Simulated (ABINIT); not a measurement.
# Al2O3 (R-3): G0W0 with ABINIT, start to end, part 2 of 3

Aim: the G0W0 gap of Al2O3 (R-3) on LDA, step by step.

ABINIT 10.8.3; LDA and many-body steps on it, plane waves. Known limits of the many-body steps: not at the basis limit; coarse k mesh.

So far. Step 2 (Ground state): The gap is indirect, with the least direct gap 0.017 eV higher.

### 3. Bands along the symmetry lines

Level of this step: DFT, LDA, plane waves, norm-conserving pseudopotentials (ABINIT).

The cheap functional maps the bands first; the places of the edges decide which points the dearer methods must see.

The input, run.abi:

```
acell 3*1.0 Angstrom
rprim 
  2.398800013908 1.384947833785 4.462708699993
  -2.398800013908 1.384947833785 4.462708699993
  0.000000000000 -2.769895667501 4.462708700014
ntypat 2
znucl 13 8
natom 10
typat 1 1 1 1 2 2 2 2 2 2
xred 
  0.000000000000 0.000000000000 0.000000000000
  0.500000000000 0.500000000000 0.500000000000
  0.693198150000 0.693198150000 0.693198150000
  0.306801850000 0.306801850000 0.306801850000
  0.396037710000 0.107972520000 0.720361470000
  0.892027480000 0.279638530000 0.603962290000
  0.279638530000 0.603962290000 0.892027480000
  0.720361470000 0.396037710000 0.107972520000
  0.107972520000 0.720361470000 0.396037710000
  0.603962290000 0.892027480000 0.279638530000
pp_dirpath "pseudos"
pseudos "Al.upf, O.upf"
ecut 36
iscf -2
irdden 1
kptopt 0
nkpt 31
kpt 
  0.00000000 0.00000000 0.00000000
  -0.12500000 -0.12500000 -0.12500000
  -0.25000000 -0.25000000 -0.25000000
  -0.37500000 -0.37500000 -0.37500000
  -0.50000000 -0.50000000 -0.50000000
  -0.43271827 -0.56728173 -0.50000000
  -0.36543655 -0.63456345 -0.50000000
  -0.29815482 -0.70184518 -0.50000000
  -0.23087309 -0.76912691 -0.50000000
  0.23087309 -0.50000000 -0.23087309
  0.17315482 -0.50000000 -0.17315482
  0.11543655 -0.50000000 -0.11543655
  0.05771827 -0.50000000 -0.05771827
  0.00000000 -0.50000000 0.00000000
  0.00000000 -0.37500000 0.00000000
  0.00000000 -0.25000000 0.00000000
  0.00000000 -0.12500000 0.00000000
  0.00000000 0.00000000 0.00000000
  0.09135914 -0.09135914 0.00000000
  0.18271828 -0.18271828 0.00000000
  0.27407741 -0.27407741 0.00000000
  0.36543655 -0.36543655 -0.00000000
  0.00000000 -0.63456345 -0.36543655
  0.00000000 -0.60092259 -0.39907741
  0.00000000 -0.56728172 -0.43271828
  0.00000000 -0.53364086 -0.46635914
  0.00000000 -0.50000000 -0.50000000
  0.00000000 -0.37500000 -0.37500000
  0.00000000 -0.25000000 -0.25000000
  0.00000000 -0.12500000 -0.12500000
  0.00000000 0.00000000 0.00000000
istwfk *1
nband 38
nbdbuf 9
tolwfr 1e-07
nstep 50
prtwf 0
prtvol 0
indata_prefix "in"
outdata_prefix "out"
tmpdata_prefix "tmp"
```

Launch:

```bash
$ OMP_NUM_THREADS=1 mpirun -n 8 abinit run.abi > log
```

Numbers of over 12 decimals in the logs are rounded to 6 here.

The program printed:

```text
.Version 10.8.3 of ABINIT. v10.8.2 released Aug 2026.

 Symmetries : space group R-3 (#148); Bravais hR (rhombohedral)
[... echo of the input left out ...]
== DATASET  1 ==================================================================
-   mpi_nproc: 8, omp_nthreads: 1 (-1 if OMP is not activated)

--- !DatasetInfo
iteration_state: {dtset: 1, }
dimensions: {natom: 10, nkpt: 31, mband: 38, nsppol: 1, nspinor: 1, nspden: 1, mpw: 6226, }
cutoff_energies: {ecut:  36.0, pawecutdg:  -1.0, }
electrons: {nelect:   4.80000000E+01, charge:   0.00000000E+00, occopt:   1.00000000E+00, tsmear:   1.00000000E-02, }

 Real(R)+Recip(G) space primitive vectors, cartesian coordinates (Bohr,Bohr^-1):
 R(1)=  4.5330751  2.6171721  8.4332972  G(1)=  0.1103004  0.0636820  0.0395259
 R(2)= -4.5330751  2.6171721  8.4332972  G(2)= -0.1103004  0.0636820  0.0395259
 R(3)=  0.0000000 -5.2343442  8.4332972  G(3)=  0.0000000 -0.1273639  0.0395259
 Unit cell volume ucvol=  6.0030761E+02 bohr^3
 Angles (23,13,12)=  5.43490362E+01  5.43490362E+01  5.43490362E+01 degrees

 getcut: wavevector=  0.0000  0.0000  0.0000  ngfft=  54  54  54
         ecut(hartree)=     36.000   => boxcut(ratio)=   2.01448

--- Pseudopotential description ------------------------------------------------
- Al Generated using ONCVPSP code by D. R. Hamann
- 13.00000   3.00000  180309                  znucl, zion, pspdat
12 -1012 2 -1 1854                            pspcod,pspxc,lmax,lloc,mmax
     nproj     2     2     2
  pspatm : epsatm=    0.57439143
         --- l  ekb(1:nproj) -->
             0    5.725870    0.726131
             1    6.190420    0.914022
             2   -4.229503   -0.925599
 pspatm: atomic psp has been read  and splines computed

- O Generated using ONCVPSP code by D. R. Hamann
-  8.00000   6.00000  201201                  znucl, zion, pspdat
12 -1012 2 -1 926                             pspcod,pspxc,lmax,lloc,mmax
     nproj     2     2     1
  pspatm : epsatm=    6.27558587
         --- l  ekb(1:nproj) -->
[...]
2   -1.033686
 pspatm: atomic psp has been read  and splines computed

--------------------------------------------------------------------------------

================================================================================
 prteigrs : about to open file out_EIG
 Non-SCF case, kpt    1 (  0.00000  0.00000  0.00000), residuals and eigenvalues=
  1.01E-08  2.14E-08  1.68E-08  5.32E-08  1.40E-08  8.60E-08  3.79E-08  1.72E-08
  2.21E-08  4.50E-08  2.75E-08  3.75E-08  7.08E-08  6.13E-08  3.58E-08  5.63E-08
  8.25E-08  2.36E-08  4.79E-08  8.03E-08  9.01E-08  7.88E-08  3.30E-08  9.00E-08
[...]
3.08E-06  4.06E-05  6.34E-05  1.74E-05  1.05E-04  8.97E-06
 -5.2069E-01 -4.2925E-01 -4.1595E-01 -4.1595E-01 -4.1542E-01 -4.1542E-01
 -6.9847E-02 -2.8606E-02 -1.3224E-02 -1.3224E-02 -2.4338E-03  9.7578E-03
[...]
--- !ResultsGS
iteration_state: {dtset: 1, }
comment   : Summary of ground state results
lattice_vectors:
- [  4.5330751,   2.6171721,   8.4332972, ]
- [ -4.5330751,   2.6171721,   8.4332972, ]
- [  0.0000000,  -5.2343442,   8.4332972, ]
lattice_lengths: [   9.92567,    9.92567,    9.92567, ]
lattice_angles: [ 54.349,  54.349,  54.349, ] # degrees, (23, 13, 12)
lattice_volume:   6.0030761E+02
convergence: {deltae:  0.000E+00, res2:  0.000E+00, residm:  9.984E-08, diffor:  0.000E+00, }
etotal    :  -1.09171284E+02
entropy   :   0.00000000E+00
fermie    :   1.75346571E-01
cartesian_stress_tensor: null
pressure_GPa: null
xred      :
- [  0.0000E+00,   0.0000E+00,   0.0000E+00, Al]
- [  5.0000E-01,   5.0000E-01,   5.0000E-01, Al]
- [  6.9320E-01,   6.9320E-01,   6.9320E-01, Al]
- [  3.0680E-01,   3.0680E-01,   3.0680E-01, Al]
- [  3.9604E-01,   1.0797E-01,   7.2036E-01,  O]
- [  8.9203E-01,   2.7964E-01,   6.0396E-01,  O]
- [  2.7964E-01,   6.0396E-01,   8.9203E-01,  O]
- [  7.2036E-01,   3.9604E-01,   1.0797E-01,  O]
- [  1.0797E-01,   7.2036E-01,   3.9604E-01,  O]
- [  6.0396E-01,   8.9203E-01,   2.7964E-01,  O]
cartesian_forces: null
force_length_stats: {min: null, max: null, mean: null, }

 Integrated electronic density in atomic spheres:
 ------------------------------------------------
 Atom  Sphere_radius  Integrated_density
[...]
================================================================================

 ----iterations are completed or convergence reached----

 Mean square residual over all n,k,spin=   48.741E-09; max=  99.841E-09
 reduced coordinates (array xred) for   10 atoms
[...]
0.107972520000      0.720361470000      0.396037710000
       0.603962290000      0.892027480000      0.279638530000

 cartesian coordinates (angstrom) at end:
    1      0.000000     0.000000     0.000000
    2      0.000000     3.45e-11     6.694063
    3      0.000000     4.783e-11     9.280624
[...]
9     -1.468999     0.050216     5.464014
   10     -0.691011     1.297298     7.924112
 length scales=  1.889726125908  1.889726125908  1.889726125908 bohr
              =  1.000000000000  1.000000000000  1.000000000000 angstroms
 prteigrs : about to open file out_EIG
 Eigenvalues (hartree) for nkpt=  31  k points:
 kpt#   1, nband= 38, wtk=  1.00000, kpt=  0.0000  0.0000  0.0000 (reduced coord)
[...]
kpt#   2, nband= 38, wtk=  1.00000, kpt= -0.1250 -0.1250 -0.1250 (reduced coord)
[...]
kpt#   3, nband= 38, wtk=  1.00000, kpt= -0.2500 -0.2500 -0.2500 (reduced coord)
[...]
kpt#  30, nband= 38, wtk=  1.00000, kpt=  0.0000 -0.1250 -0.1250 (reduced coord)
[...]
0.64770    0.65608    0.67180    0.68415    0.70578    0.71190
 kpt#  31, nband= 38, wtk=  1.00000, kpt=  0.0000  0.0000  0.0000 (reduced coord)
[...]
0.12388    0.13893    0.13893    0.14704    0.14704    0.17363    0.17472    0.17472
   0.39686    0.50148    0.56696    0.59884    0.59971    0.59971    0.62216    0.63792
   0.63792    0.65068    0.68101    0.69675    0.69908    0.70291

== END DATASET(S) ==============================================================
================================================================================

 -outvars: echo values of variables after computation  --------
            nband          38
             nkpt          31
          spgroup         148
 [... the other variables as echoed above ...]

 Calculation completed.
```

Elapsed: 25 s, on 8 MPI ranks of Arm Neoverse V2, shared host; peak memory 0.68 GiB; 3.3 min of CPU time.

This step gave:

* gap: 6.023 eV
* k of the valence top: 0.0914, -0.0914, 0
* k of the conduction bottom: 0, 0, 0
* least direct gap: 6.045 eV

The gap is 6.023 eV, −0.005 eV from the run before at this level.

Electronic bands along the path, in eV, zero at the top of the highest filled band:

```csv
point,band 21,band 22,band 23,band 24,band 25,band 26,band 27,band 28
Γ,-0.78,-0.05,-0.02,-0.02,6.02,8.87,10.65,11.52
halfway,-0.78,-0.78,-0.01,-0.01,6.90,8.77,10.42,11.42
T,-0.81,-0.81,-0.07,-0.07,8.20,8.24,10.33,11.30
halfway,-1.12,-0.93,-0.48,-0.19,8.83,8.96,10.23,10.80
H2,-0.86,-0.79,-0.52,-0.30,9.04,9.32,9.69,10.10
jump to H0,-0.86,-0.79,-0.52,-0.30,9.04,9.32,9.69,10.10
halfway,-0.85,-0.73,-0.31,-0.25,8.82,9.07,9.45,9.84
L,-1.00,-0.89,-0.23,-0.22,8.99,9.12,9.34,9.52
halfway,-0.89,-0.48,-0.12,-0.06,7.20,9.60,9.84,10.60
Γ,-0.78,-0.05,-0.02,-0.02,6.02,8.87,10.65,11.52
halfway,-0.90,-0.57,-0.11,-0.06,7.59,9.39,9.83,10.40
S0,-0.86,-0.72,-0.44,-0.31,8.81,9.32,9.59,9.99
jump to S2,-0.86,-0.72,-0.44,-0.31,8.81,9.32,9.59,9.99
halfway,-0.87,-0.70,-0.52,-0.34,9.00,9.29,9.83,10.03
F,-0.89,-0.77,-0.44,-0.39,9.18,9.19,9.82,10.22
halfway,-0.81,-0.58,-0.23,-0.12,7.44,9.57,9.87,10.71
Γ,-0.78,-0.05,-0.02,-0.02,6.02,8.87,10.65,11.52
```

### 4. Empty states on the mesh, 2×2×2 mesh, 179 bands

The sums over transitions need many empty states on a uniform mesh; this step solves for them.

The input, run.abi:

```
acell 3*1.0 Angstrom
rprim 
  2.398800013908 1.384947833785 4.462708699993
  -2.398800013908 1.384947833785 4.462708699993
  0.000000000000 -2.769895667501 4.462708700014
ntypat 2
znucl 13 8
natom 10
typat 1 1 1 1 2 2 2 2 2 2
xred 
  0.000000000000 0.000000000000 0.000000000000
  0.500000000000 0.500000000000 0.500000000000
  0.693198150000 0.693198150000 0.693198150000
  0.306801850000 0.306801850000 0.306801850000
  0.396037710000 0.107972520000 0.720361470000
  0.892027480000 0.279638530000 0.603962290000
  0.279638530000 0.603962290000 0.892027480000
  0.720361470000 0.396037710000 0.107972520000
  0.107972520000 0.720361470000 0.396037710000
  0.603962290000 0.892027480000 0.279638530000
pp_dirpath "pseudos"
pseudos "Al.upf, O.upf"
ecut 36
ngkpt 2 2 2
nshiftk 1
shiftk 0 0 0
kptopt 1
chksymbreak 0
iscf -2
irdden 1
istwfk *1
nband 179
nbdbuf 16
tolwfr 1e-09
nstep 60
prtvol 0
indata_prefix "in"
outdata_prefix "out"
tmpdata_prefix "tmp"
```

Launch:

```bash
$ OMP_NUM_THREADS=2 mpirun -n 4 abinit run.abi > log
```

The program printed:

```text
.Version 10.8.3 of ABINIT. v10.8.2 released Aug 2026.

 Symmetries : space group R-3 (#148); Bravais hR (rhombohedral)
[... echo of the input left out ...]
== DATASET  1 ==================================================================
-   mpi_nproc: 4, omp_nthreads: 2 (-1 if OMP is not activated)

--- !DatasetInfo
iteration_state: {dtset: 1, }
dimensions: {natom: 10, nkpt: 4, mband: 179, nsppol: 1, nspinor: 1, nspden: 1, mpw: 6226, }
cutoff_energies: {ecut:  36.0, pawecutdg:  -1.0, }
electrons: {nelect:   4.80000000E+01, charge:   0.00000000E+00, occopt:   1.00000000E+00, tsmear:   1.00000000E-02, }

 Real(R)+Recip(G) space primitive vectors, cartesian coordinates (Bohr,Bohr^-1):
 R(1)=  4.5330751  2.6171721  8.4332972  G(1)=  0.1103004  0.0636820  0.0395259
 R(2)= -4.5330751  2.6171721  8.4332972  G(2)= -0.1103004  0.0636820  0.0395259
 R(3)=  0.0000000 -5.2343442  8.4332972  G(3)=  0.0000000 -0.1273639  0.0395259
 Unit cell volume ucvol=  6.0030761E+02 bohr^3
 Angles (23,13,12)=  5.43490362E+01  5.43490362E+01  5.43490362E+01 degrees

 getcut: wavevector=  0.0000  0.0000  0.0000  ngfft=  54  54  54
         ecut(hartree)=     36.000   => boxcut(ratio)=   2.01448

--- Pseudopotential description ------------------------------------------------
- Al Generated using ONCVPSP code by D. R. Hamann
- 13.00000   3.00000  180309                  znucl, zion, pspdat
12 -1012 2 -1 1854                            pspcod,pspxc,lmax,lloc,mmax
     nproj     2     2     2
  pspatm : epsatm=    0.57439143
         --- l  ekb(1:nproj) -->
             0    5.725870    0.726131
             1    6.190420    0.914022
             2   -4.229503   -0.925599
 pspatm: atomic psp has been read  and splines computed

- O Generated using ONCVPSP code by D. R. Hamann
-  8.00000   6.00000  201201                  znucl, zion, pspdat
12 -1012 2 -1 926                             pspcod,pspxc,lmax,lloc,mmax
     nproj     2     2     1
  pspatm : epsatm=    6.27558587
         --- l  ekb(1:nproj) -->
[...]
2   -1.033686
 pspatm: atomic psp has been read  and splines computed

--------------------------------------------------------------------------------

================================================================================
 prteigrs : about to open file out_EIG
 Non-SCF case, kpt    1 (  0.00000  0.00000  0.00000), residuals and eigenvalues=
  1.31E-10  2.13E-10  2.07E-10  8.47E-10  2.04E-10  5.19E-10  2.11E-10  1.61E-10
  1.91E-10  1.59E-10  1.49E-10  1.67E-10  9.97E-10  1.86E-10  2.44E-10  9.95E-11
  1.07E-10  1.36E-10  1.74E-10  8.71E-11  1.73E-10  8.43E-11  2.18E-10  7.67E-10
[...]
-5.2069E-01 -4.2925E-01 -4.1595E-01 -4.1595E-01 -4.1542E-01 -4.1542E-01
 -6.9847E-02 -2.8606E-02 -1.3224E-02 -1.3224E-02 -2.4338E-03  9.7578E-03
  9.7578E-03  6.1241E-02  7.1382E-02  1.2388E-01  1.2388E-01  1.3893E-01
[...]
2.7373E+00  2.7668E+00  2.7732E+00  2.7732E+00  2.7832E+00  2.8287E+00
  2.8287E+00  2.8411E+00  2.8765E+00  2.8809E+00  2.8809E+00  2.9158E+00
  2.9160E+00  2.9329E+00  2.9445E+00  2.9455E+00  2.9498E+00
 prteigrs : prtvol=0 or 1, do not print more k-points.

--- !ResultsGS
iteration_state: {dtset: 1, }
comment   : Summary of ground state results
lattice_vectors:
- [  4.5330751,   2.6171721,   8.4332972, ]
- [ -4.5330751,   2.6171721,   8.4332972, ]
- [  0.0000000,  -5.2343442,   8.4332972, ]
lattice_lengths: [   9.92567,    9.92567,    9.92567, ]
lattice_angles: [ 54.349,  54.349,  54.349, ] # degrees, (23, 13, 12)
lattice_volume:   6.0030761E+02
convergence: {deltae:  0.000E+00, res2:  0.000E+00, residm:  9.981E-10, diffor:  0.000E+00, }
etotal    :  -1.09171284E+02
entropy   :   0.00000000E+00
fermie    :   1.75346571E-01
cartesian_stress_tensor: null
pressure_GPa: null
xred      :
- [  0.0000E+00,   0.0000E+00,   0.0000E+00, Al]
- [  5.0000E-01,   5.0000E-01,   5.0000E-01, Al]
- [  6.9320E-01,   6.9320E-01,   6.9320E-01, Al]
- [  3.0680E-01,   3.0680E-01,   3.0680E-01, Al]
- [  3.9604E-01,   1.0797E-01,   7.2036E-01,  O]
- [  8.9203E-01,   2.7964E-01,   6.0396E-01,  O]
- [  2.7964E-01,   6.0396E-01,   8.9203E-01,  O]
- [  7.2036E-01,   3.9604E-01,   1.0797E-01,  O]
- [  1.0797E-01,   7.2036E-01,   3.9604E-01,  O]
- [  6.0396E-01,   8.9203E-01,   2.7964E-01,  O]
cartesian_forces: null
force_length_stats: {min: null, max: null, mean: null, }

 Integrated electronic density in atomic spheres:
 ------------------------------------------------
 Atom  Sphere_radius  Integrated_density
[...]
================================================================================

 ----iterations are completed or convergence reached----

 Mean square residual over all n,k,spin=   39.230E-11; max=  99.811E-11
 reduced coordinates (array xred) for   10 atoms
[...]
0.603962290000      0.892027480000      0.279638530000

 cartesian coordinates (angstrom) at end:
    1      0.000000     0.000000     0.000000
    2      0.000000     3.45e-11     6.694063
    3      0.000000     4.783e-11     9.280624
[...]
9     -1.468999     0.050216     5.464014
   10     -0.691011     1.297298     7.924112
 length scales=  1.889726125908  1.889726125908  1.889726125908 bohr
              =  1.000000000000  1.000000000000  1.000000000000 angstroms
 prteigrs : about to open file out_EIG
 Eigenvalues (hartree) for nkpt=   4  k points:
 kpt#   1, nband=179, wtk=  0.12500, kpt=  0.0000  0.0000  0.0000 (reduced coord)
[...]
2.71136    2.73730    2.73730    2.76679    2.77316    2.77316    2.78324    2.82871
   2.82871    2.84113    2.87649    2.88087    2.88089    2.91575    2.91604    2.93294
   2.94455    2.94554    2.94979
 prteigrs : prtvol=0 or 1, do not print more k-points.

== END DATASET(S) ==============================================================
================================================================================

 -outvars: echo values of variables after computation  --------
            nband         179
             nkpt           4
          spgroup         148
 [... the other variables as echoed above ...]

 Calculation completed.
```

Elapsed: 36 s, on 4 MPI ranks; peak memory 0.42 GiB.

This step gave:

```
gap                                                           : 6.045 eV
k of the valence top                                          : 0, 0, 0
k of the conduction bottom                                    : 0, 0, 0
least direct gap                                              : 6.045 eV
k points computed                                             : 4
lowest point of the top converged band, above the valence top : 69.0786 eV
```

On this mesh the gap is 6.045 eV.

### 5. Screening, 2×2×2 mesh, 163 bands, screening to 106.1 eV

The RPA dielectric matrix is built and inverted for each q.

This step: RPA screening on LDA, plane waves, norm-conserving pseudopotentials.

run.abi, as its differences from that of step 4:

```diff
@@ -28,10 +28,11 @@
 chksymbreak 0
-iscf -2
-irdden 1
 istwfk *1
-nband 179
-nbdbuf 16
-tolwfr 1e-09
-nstep 60
-prtvol 0
+occopt 1
+irdwfk 1
+optdriver 3
+nband 163
+ecuteps 3.9
+inclvkb 2
+awtr 1
+symchi 1
 indata_prefix "in"
```

Launch:

```bash
$ OMP_NUM_THREADS=1 mpirun -n 8 abinit run.abi > log
```

The program printed:

```text
.Version 10.8.3 of ABINIT. v10.8.2 released Aug 2026.

 Symmetries : space group R-3 (#148); Bravais hR (rhombohedral)
[... echo of the input left out ...]
== DATASET  1 ==================================================================
-   mpi_nproc: 8, omp_nthreads: 1 (-1 if OMP is not activated)

--- !DatasetInfo
iteration_state: {dtset: 1, }
dimensions: {natom: 10, nkpt: 4, mband: 163, nsppol: 1, nspinor: 1, nspden: 1, mpw: 6226, }
cutoff_energies: {ecut:  36.0, pawecutdg:  -1.0, }
electrons: {nelect:   4.80000000E+01, charge:   0.00000000E+00, occopt:   1.00000000E+00, tsmear:   1.00000000E-02, }

 SCREENING: Calculation of the susceptibility and dielectric matrices

 Based on a program developped by R.W. Godby, V. Olevano, G. Onida, and L. Reining.
 Incorporated in ABINIT by V. Olevano, G.-M. Rignanese, and M. Torrent.
.Using double precision arithmetic ; gwpc =  8

[... cell and pseudopotentials left out ...]
--------------------------------------------------------------------------------

 ==== K-mesh for the wavefunctions ====
 Number of points in the irreducible wedge :     4
[... list of points left out ...]
 Together with  6 symmetry operations and time-reversal symmetry
 yields     8 points in the full Brillouin Zone.

 ==== Q-mesh for the screening function ====
 Number of points in the irreducible wedge :     4
[... list of points left out ...]
 Together with  6 symmetry operations and time-reversal symmetry
 yields     8 points in the full Brillouin Zone.

 setmesh: FFT mesh size selected  =    36x   36x   36
          total number of points  =        46656

 vcoul_init : cutoff-mode = AUXILIARY_FUNCTION
 q-points for optical limit:   1
     1)      0.000010    0.000020    0.000030

- screening: taking advantage of time-reversal symmetry
- Maximum band index for partially occupied states nbvw = 24
- Remaining bands to be divided among processors   nbcw = 139
- Number of bands treated by each node ~17

 Number of electrons calculated from density =   48.0000; Expected =   48.0000
 average of density, n =  0.079959
 r_s =    1.4400
 omega_plasma =   27.2765 [eV]

 calculating chi0 at frequencies [eV] :
  1    0.000000E+00    0.000000E+00
  2    0.000000E+00    2.727654E+01

--------------------------------------------------------------------------------
  q-point number  1        q = ( 0.000000, 0.000000, 0.000000) [r.l.u.]
--------------------------------------------------------------------------------
[... chi0 elements left out ...]
 For q-point:  0.000010 0.000020 0.000030
  dielectric constant =   3.0594
  dielectric constant without local fields =   3.2924

  Average fulfillment of the sum rule on Im[epsilon] for q-point    1 :     65.36  [%]
[... wings left out ...]
  q-point number  2        q = ( 0.500000, 0.000000, 0.000000) [r.l.u.]
--------------------------------------------------------------------------------
[... chi0 elements left out ...]
  Average fulfillment of the sum rule on Im[epsilon] for q-point    2 :     70.22  [%]

 [... 2 further q-points ...]
```

It took 25 s on 8 MPI ranks; peak memory 2.1 GiB; 3.3 min of CPU time.

Numbers from this step:

* ε∞ with local fields, on this mesh, along the program's q direction: 3.059
* the same without local fields: 3.292
* plasma frequency: 27.28 eV
* plane waves in the screening matrix: 211

Local fields lower ε∞ by 7 %. On a Γ-centred mesh this coarse the value itself is usually too large, while a short band sum pulls it down.

(Continued in part 3 of 3.)

[Paths, hosts, dates, memory and timing lines, banners, echoed tables and standing remarks are left out of the program output.]

[Logs are printed without paths, hosts, clocks, repeated set-up lines and the standing remarks that a program may print on its own settings, such as how far it seeks lower states.]

[Runs of the session that timed out or met a known fault of the program may be left out.]

[Hosts, paths, dates, database ids (printed as entryN), source tags and the programs' standing remarks are cut or masked in the printed files.]

[G0W0 gaps are taken among the corrected bands and points alone; a level outside them can change the order at an edge.]

[Where the unnamed code stands beside ABINIT at settings called matched, ABINIT's density can come from a denser mesh and the files from another edition; pairs whose starting gaps differed by over 0.03 eV were left out, so agreement reads better than it is.]
